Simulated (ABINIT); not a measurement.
# Na3P (P6_3/mmc): RPA correlation energy against the basis

How does the RPA correlation energy of Na3P (P6_3/mmc) approach its basis limit?

Program: ABINIT 10.8.3. Level of theory: LDA and many-body steps on it, plane waves. Results are calculated unless marked as measured.

### Step 1. The structure

It takes space group P6_3/mmc (No. 194, hexagonal). The conventional cell has a = 4.980 Å, b = 4.980 Å, c = 8.797 Å, α = 90.00°, β = 90.00°, γ = 120.00°. Nearest to Na lie 3 P at 2.88 Å and 6 Na at 3.23 Å. Nearest to Na lie 4 P at 2.93 to 3.23 Å and 7 Na at 2.94 to 3.23 Å. Nearest to P lie 11 Na at 2.88 to 3.23 Å. Farther neighbours are not listed.

The cell and positions come from the Crystallography Open Database and are kept as given unless a step says otherwise.

### Step 2. Empty states on the mesh, 3×3×1 mesh, 653 bands

This step: ABINIT 10.8.3; DFT, LDA, plane waves, norm-conserving pseudopotentials.

The sums over transitions need many empty states on a uniform mesh; this step solves for them.

Input file run.abi:

```
acell 3*1.0 Angstrom
rprim 
  4.979999999973 0.000000000006 0.000000000000
  -2.489999999992 4.312806510820 0.000000000000
  0.000000000000 0.000000000000 8.797000000000
ntypat 2
znucl 11 15
natom 8
typat 1 1 1 1 1 1 2 2
xred 
  0.000000000000 0.000000000000 0.250000000000
  0.000000000000 0.000000000000 0.750000000000
  0.333333333333 0.666666666667 0.583000000000
  0.666666666667 0.333333333333 0.083000000000
  0.333333333333 0.666666666667 0.917000000000
  0.666666666667 0.333333333333 0.417000000000
  0.333333333333 0.666666666667 0.250000000000
  0.666666666667 0.333333333333 0.750000000000
pp_dirpath "pseudos"
pseudos "Na.upf, P.upf"
ecut 38
ngkpt 3 3 1
nshiftk 1
shiftk 0 0 0
kptopt 1
chksymbreak 0
iscf -2
irdden 1
istwfk *1
nband 653
nbdbuf 58
tolwfr 1e-09
nstep 60
prtvol 0
indata_prefix "in"
outdata_prefix "out"
tmpdata_prefix "tmp"
```

Started as:

```
$ OMP_NUM_THREADS=1 mpirun -n 4 abinit run.abi > log
```

Numbers of over 12 decimals in the logs are rounded to 6 here.

Log:

```text
.Version 10.8.3 of ABINIT. v10.8.2 released Aug 2026.

 Symmetries : space group P6_3/m m c (#194); Bravais hP (primitive hexag.)
[... echo of the input left out ...]
== DATASET  1 ==================================================================
-   mpi_nproc: 4, omp_nthreads: 1 (-1 if OMP is not activated)
-    --> not optimal distribution: autoparal keyword recommended in input file <--

--- !DatasetInfo
iteration_state: {dtset: 1, }
dimensions: {natom: 8, nkpt: 3, mband: 653, nsppol: 1, nspinor: 1, nspden: 1, mpw: 14295, }
cutoff_energies: {ecut:  38.0, pawecutdg:  -1.0, }
electrons: {nelect:   6.40000000E+01, charge:   0.00000000E+00, occopt:   1.00000000E+00, tsmear:   1.00000000E-02, }

 Real(R)+Recip(G) space primitive vectors, cartesian coordinates (Bohr,Bohr^-1):
 R(1)=  9.4108361  0.0000000  0.0000000  G(1)=  0.1062605  0.0613495  0.0000000
 R(2)= -4.7054181  8.1500231  0.0000000  G(2)=  0.0000000  0.1226990  0.0000000
 R(3)=  0.0000000  0.0000000 16.6239207  G(3)=  0.0000000  0.0000000  0.0601543
 Unit cell volume ucvol=  1.2750303E+03 bohr^3
 Angles (23,13,12)=  9.00000000E+01  9.00000000E+01  1.20000000E+02 degrees

 getcut: wavevector=  0.0000  0.0000  0.0000  ngfft=  54  54  96
         ecut(hartree)=     38.000   => boxcut(ratio)=   2.06827

--- Pseudopotential description ------------------------------------------------
- Na Generated using ONCVPSP code by D. R. Hamann
- 11.00000   9.00000  180309                  znucl, zion, pspdat
12 -1012 1 -1 1968                            pspcod,pspxc,lmax,lloc,mmax
     nproj     2     2     0
  pspatm : epsatm=    9.37365322
         --- l  ekb(1:nproj) -->
             0    2.664741   -0.674314
             1   -6.796556   -2.419774
 pspatm: atomic psp has been read  and splines computed

- P Generated using ONCVPSP code by D. R. Hamann
- 15.00000   5.00000  180309                  znucl, zion, pspdat
12 -1012 2 -1 1298                            pspcod,pspxc,lmax,lloc,mmax
     nproj     2     2     2
  pspatm : epsatm=    7.03163270
         --- l  ekb(1:nproj) -->
             0    6.795192    1.078292
[...]
pspatm: atomic psp has been read  and splines computed

--------------------------------------------------------------------------------

================================================================================
 prteigrs : about to open file out_EIG
 Non-SCF case, kpt    1 (  0.00000  0.00000  0.00000), residuals and eigenvalues=
  9.18E-10  7.80E-10  7.52E-10  8.76E-10  9.56E-10  4.38E-11  5.10E-10  5.06E-10
  5.39E-10  7.49E-10  5.27E-10  4.87E-10  5.06E-10  5.65E-10  4.80E-10  5.11E-10
  6.11E-10  5.19E-10  5.55E-10  5.98E-10  6.36E-10  8.43E-10  5.14E-10  6.45E-10
[...]
5.30E-04  1.99E-04  7.50E-04  1.69E-03  1.93E-03
 -1.8337E+00 -1.8335E+00 -1.8334E+00 -1.8332E+00 -1.8220E+00 -1.8220E+00
 -8.2490E-01 -8.2460E-01 -8.2460E-01 -8.2449E-01 -8.2411E-01 -8.2411E-01
 -8.2317E-01 -8.2317E-01 -8.2266E-01 -8.2266E-01 -8.2159E-01 -8.2111E-01
[...]
4.4082E+00  4.4091E+00  4.4225E+00  4.4225E+00  4.4240E+00  4.4343E+00
  4.4354E+00  4.4358E+00  4.4373E+00  4.4433E+00  4.4436E+00  4.4448E+00
  4.4457E+00  4.4507E+00  4.4536E+00  4.4631E+00  4.4747E+00
 prteigrs : prtvol=0 or 1, do not print more k-points.

--- !ResultsGS
iteration_state: {dtset: 1, }
comment   : Summary of ground state results
lattice_vectors:
- [  9.4108361,   0.0000000,   0.0000000, ]
- [ -4.7054181,   8.1500231,   0.0000000, ]
- [  0.0000000,   0.0000000,  16.6239207, ]
lattice_lengths: [   9.41084,    9.41084,   16.62392, ]
lattice_angles: [ 90.000,  90.000, 120.000, ] # degrees, (23, 13, 12)
lattice_volume:   1.2750303E+03
convergence: {deltae:  0.000E+00, res2:  0.000E+00, residm:  9.981E-10, diffor:  0.000E+00, }
etotal    :  -2.87700404E+02
entropy   :   0.00000000E+00
fermie    :   5.01679618E-02
cartesian_stress_tensor: null
pressure_GPa: null
xred      :
- [ -5.5511E-17,  -5.5511E-17,   2.5000E-01, Na]
- [ -5.5511E-17,  -5.5511E-17,   7.5000E-01, Na]
- [  3.3333E-01,   6.6667E-01,   5.8300E-01, Na]
- [  6.6667E-01,   3.3333E-01,   8.3000E-02, Na]
- [  3.3333E-01,   6.6667E-01,   9.1700E-01, Na]
- [  6.6667E-01,   3.3333E-01,   4.1700E-01, Na]
- [  3.3333E-01,   6.6667E-01,   2.5000E-01,  P]
- [  6.6667E-01,   3.3333E-01,   7.5000E-01,  P]
cartesian_forces: null
force_length_stats: {min: null, max: null, mean: null, }

 Integrated electronic density in atomic spheres:
 ------------------------------------------------
 Atom  Sphere_radius  Integrated_density
[...]
================================================================================

 ----iterations are completed or convergence reached----

 Mean square residual over all n,k,spin=   30.897E-11; max=  99.814E-11
 reduced coordinates (array xred) for    8 atoms
[...]
0.333333333333      0.666666666667      0.250000000000
       0.666666666667      0.333333333333      0.750000000000

 cartesian coordinates (angstrom) at end:
    1     -0.000000    -0.000000     2.199250
    2     -0.000000    -0.000000     6.597750
    3     -3.67e-12     2.875204     5.128651
[...]
7     -3.67e-12     2.875204     2.199250
    8      2.490000     1.437602     6.597750
 length scales=  1.889726125908  1.889726125908  1.889726125908 bohr
              =  1.000000000000  1.000000000000  1.000000000000 angstroms
 prteigrs : about to open file out_EIG
 Eigenvalues (hartree) for nkpt=   3  k points:
 kpt#   1, nband=653, wtk=  0.11111, kpt=  0.0000  0.0000  0.0000 (reduced coord)
[...]
4.39191    4.39614    4.40497    4.40502    4.40825    4.40907    4.42245    4.42255
   4.42405    4.43435    4.43538    4.43580    4.43728    4.44334    4.44363    4.44482
   4.44570    4.45070    4.45365    4.46313    4.47466
 prteigrs : prtvol=0 or 1, do not print more k-points.

== END DATASET(S) ==============================================================
================================================================================

 -outvars: echo values of variables after computation  --------
            nband         653
             nkpt           3
          spgroup         194
 [... the other variables as echoed above ...]

 Calculation completed.
```

Elapsed: 27 min, on 4 MPI ranks of Arm Neoverse N1, shared host; peak memory 1.1 GiB; 1.8 h of CPU time.

This step gave:

```
gap                                                           : 0.3293 eV
k of the valence top                                          : 0, 0, 0
k of the conduction bottom                                    : 0, 0, 0
least direct gap                                              : 0.3293 eV
k points computed                                             : 3
lowest point of the top converged band, above the valence top : 113.4122 eV
```

On this mesh the gap is 0.329 eV.

The density comes from a self-consistent run that is not shown.

### Step 3. RPA energy: 3×3×1 mesh, 124 bands, screening to 43.5 eV

The RPA dielectric matrix is built and inverted for each q.

This step: RPA screening on LDA, plane waves, norm-conserving pseudopotentials.

run.abi: that of step 2 with these lines changed.

```diff
@@ -26,10 +26,15 @@
 chksymbreak 0
-iscf -2
-irdden 1
 istwfk *1
-nband 653
-nbdbuf 58
-tolwfr 1e-09
-nstep 60
-prtvol 0
+occopt 1
+irdwfk 1
+optdriver 3
+nband 124
+ecuteps 1.6
+inclvkb 2
+awtr 1
+symchi 1
+gwcalctyp 1
+nfreqre 0
+nfreqim 8
+gwrpacorr 1
 indata_prefix "in"
```

Log:

```text
.Version 10.8.3 of ABINIT. v10.8.2 released Aug 2026.

 Symmetries : space group P6_3/m m c (#194); Bravais hP (primitive hexag.)
[... echo of the input left out ...]
== DATASET  1 ==================================================================
-   mpi_nproc: 4, omp_nthreads: 1 (-1 if OMP is not activated)

--- !DatasetInfo
iteration_state: {dtset: 1, }
dimensions: {natom: 8, nkpt: 3, mband: 124, nsppol: 1, nspinor: 1, nspden: 1, mpw: 14295, }
cutoff_energies: {ecut:  38.0, pawecutdg:  -1.0, }
electrons: {nelect:   6.40000000E+01, charge:   0.00000000E+00, occopt:   1.00000000E+00, tsmear:   1.00000000E-02, }

 SCREENING: Calculation of the susceptibility and dielectric matrices

 Based on a program developped by R.W. Godby, V. Olevano, G. Onida, and L. Reining.
 Incorporated in ABINIT by V. Olevano, G.-M. Rignanese, and M. Torrent.
.Using double precision arithmetic ; gwpc =  8

[... cell and pseudopotentials left out ...]
--------------------------------------------------------------------------------

 ==== K-mesh for the wavefunctions ====
 Number of points in the irreducible wedge :     3
[... list of points left out ...]
 Together with 24 symmetry operations and time-reversal symmetry
 yields     9 points in the full Brillouin Zone.

 ==== Q-mesh for the screening function ====
 Number of points in the irreducible wedge :     3
[... list of points left out ...]
 Together with 24 symmetry operations and time-reversal symmetry
 yields     9 points in the full Brillouin Zone.

 setmesh: FFT mesh size selected  =    27x   27x   60
          total number of points  =        43740

 vcoul_init : cutoff-mode = AUXILIARY_FUNCTION
 q-points for optical limit:   1
     1)      0.000010    0.000020    0.000030

- screening: taking advantage of time-reversal symmetry
- Maximum band index for partially occupied states nbvw = 32
- Remaining bands to be divided among processors   nbcw = 92
- Number of bands treated by each node ~23

 Number of electrons calculated from density =   64.0000; Expected =   64.0000
 average of density, n =  0.050195
 r_s =    1.6817
 omega_plasma =   21.6115 [eV]

 calculating chi0 at frequencies [eV] :
  1    0.000000E+00    0.000000E+00
  2    0.000000E+00    1.343289E+03
  3    0.000000E+00    2.404413E+02
[...]
8    0.000000E+00    3.079585E+00
  9    0.000000E+00    5.512287E-01

--------------------------------------------------------------------------------
  q-point number  1        q = ( 0.000000, 0.000000, 0.000000) [r.l.u.]
--------------------------------------------------------------------------------
[... chi0 elements left out ...]
  [... further frequencies ...]

 For q-point:  0.000010 0.000020 0.000030
  dielectric constant = 215.0269
  dielectric constant without local fields = 241.8844

  Average fulfillment of the sum rule on Im[epsilon] for q-point    1 :     32.31  [%]
[... wings left out ...]
  q-point number  2        q = ( 0.333333, 0.000000, 0.000000) [r.l.u.]
--------------------------------------------------------------------------------
[... chi0 elements left out ...]
  [... further frequencies ...]

  Average fulfillment of the sum rule on Im[epsilon] for q-point    2 :     34.25  [%]

 [... 1 further q-points ...]
```

Elapsed: 62 s, on 4 MPI ranks; peak memory 1.6 GiB; 4.1 min of CPU time.

This step gave:

- ε∞ with local fields, on this mesh, along the program's q direction: 215.0
- the same without local fields: 241.9
- plasma frequency: 21.61 eV
- plane waves in the screening matrix: 135
- RPA correlation energy: -16.65 eV

Local fields lower ε∞ by 11 %. The value itself is an artefact of the mesh, where one narrow direct gap carries too much weight.

### Step 4. RPA energy: 3×3×1 mesh, 231 bands, screening to 70.7 eV

run.abi: that of step 3 with these lines changed.

```diff
@@ -30,4 +30,4 @@
 optdriver 3
-nband 124
-ecuteps 1.6
+nband 231
+ecuteps 2.6
 inclvkb 2
```

Log:

```text
.Version 10.8.3 of ABINIT. v10.8.2 released Aug 2026.

 Symmetries : space group P6_3/m m c (#194); Bravais hP (primitive hexag.)
[... echo of the input left out ...]
== DATASET  1 ==================================================================
-   mpi_nproc: 4, omp_nthreads: 1 (-1 if OMP is not activated)

--- !DatasetInfo
iteration_state: {dtset: 1, }
dimensions: {natom: 8, nkpt: 3, mband: 231, nsppol: 1, nspinor: 1, nspden: 1, mpw: 14295, }
cutoff_energies: {ecut:  38.0, pawecutdg:  -1.0, }
electrons: {nelect:   6.40000000E+01, charge:   0.00000000E+00, occopt:   1.00000000E+00, tsmear:   1.00000000E-02, }

 SCREENING: Calculation of the susceptibility and dielectric matrices

 Based on a program developped by R.W. Godby, V. Olevano, G. Onida, and L. Reining.
 Incorporated in ABINIT by V. Olevano, G.-M. Rignanese, and M. Torrent.
.Using double precision arithmetic ; gwpc =  8

[... cell and pseudopotentials left out ...]
--------------------------------------------------------------------------------

 ==== K-mesh for the wavefunctions ====
 Number of points in the irreducible wedge :     3
[...]
- Number of bands treated by each node ~49

 Number of electrons calculated from density =   64.0000; Expected =   64.0000
 average of density, n =  0.050195
 r_s =    1.6817
 omega_plasma =   21.6115 [eV]

 calculating chi0 at frequencies [eV] :
  1    0.000000E+00    0.000000E+00
  2    0.000000E+00    1.343289E+03
  3    0.000000E+00    2.404413E+02
[...]
8    0.000000E+00    3.079585E+00
  9    0.000000E+00    5.512287E-01

--------------------------------------------------------------------------------
  q-point number  1        q = ( 0.000000, 0.000000, 0.000000) [r.l.u.]
--------------------------------------------------------------------------------
[... chi0 elements left out ...]
  [... further frequencies ...]

 For q-point:  0.000010 0.000020 0.000030
  dielectric constant = 213.6682
  dielectric constant without local fields = 241.9012

  Average fulfillment of the sum rule on Im[epsilon] for q-point    1 :     47.70  [%]
[... wings left out ...]
  q-point number  2        q = ( 0.333333, 0.000000, 0.000000) [r.l.u.]
--------------------------------------------------------------------------------
[... chi0 elements left out ...]
  [... further frequencies ...]

  Average fulfillment of the sum rule on Im[epsilon] for q-point    2 :     49.63  [%]

 [... 1 further q-points ...]
```

Elapsed: 2.4 min, on 4 MPI ranks; peak memory 1.9 GiB.

Numbers from this step:

| Item | Value |
| --- | --- |
| ε∞ with local fields, on this mesh, along the program's q direction | 213.7 |
| the same without local fields | 241.9 |
| plasma frequency | 21.61 eV |
| plane waves in the screening matrix | 247 |
| RPA correlation energy | -22.26 eV |

[end of part 1 of 2]

[Paths, hosts, dates, memory and timing lines, banners, echoed tables and standing remarks are left out of the program output.]

[Logs are printed without paths, hosts, clocks, repeated set-up lines and the standing remarks that a program may print on its own settings, such as how far it seeks lower states.]

[Runs of the session that timed out or met a known fault of the program may be left out.]

[Hosts, paths, dates, database ids (printed as entryN), source tags and the programs' standing remarks are cut or masked in the printed files.]

[G0W0 gaps are taken among the corrected bands and points alone; a level outside them can change the order at an edge.]

[Where the unnamed code stands beside ABINIT at settings called matched, ABINIT's density can come from a denser mesh and the files from another edition; pairs whose starting gaps differed by over 0.03 eV were left out, so agreement reads better than it is.]
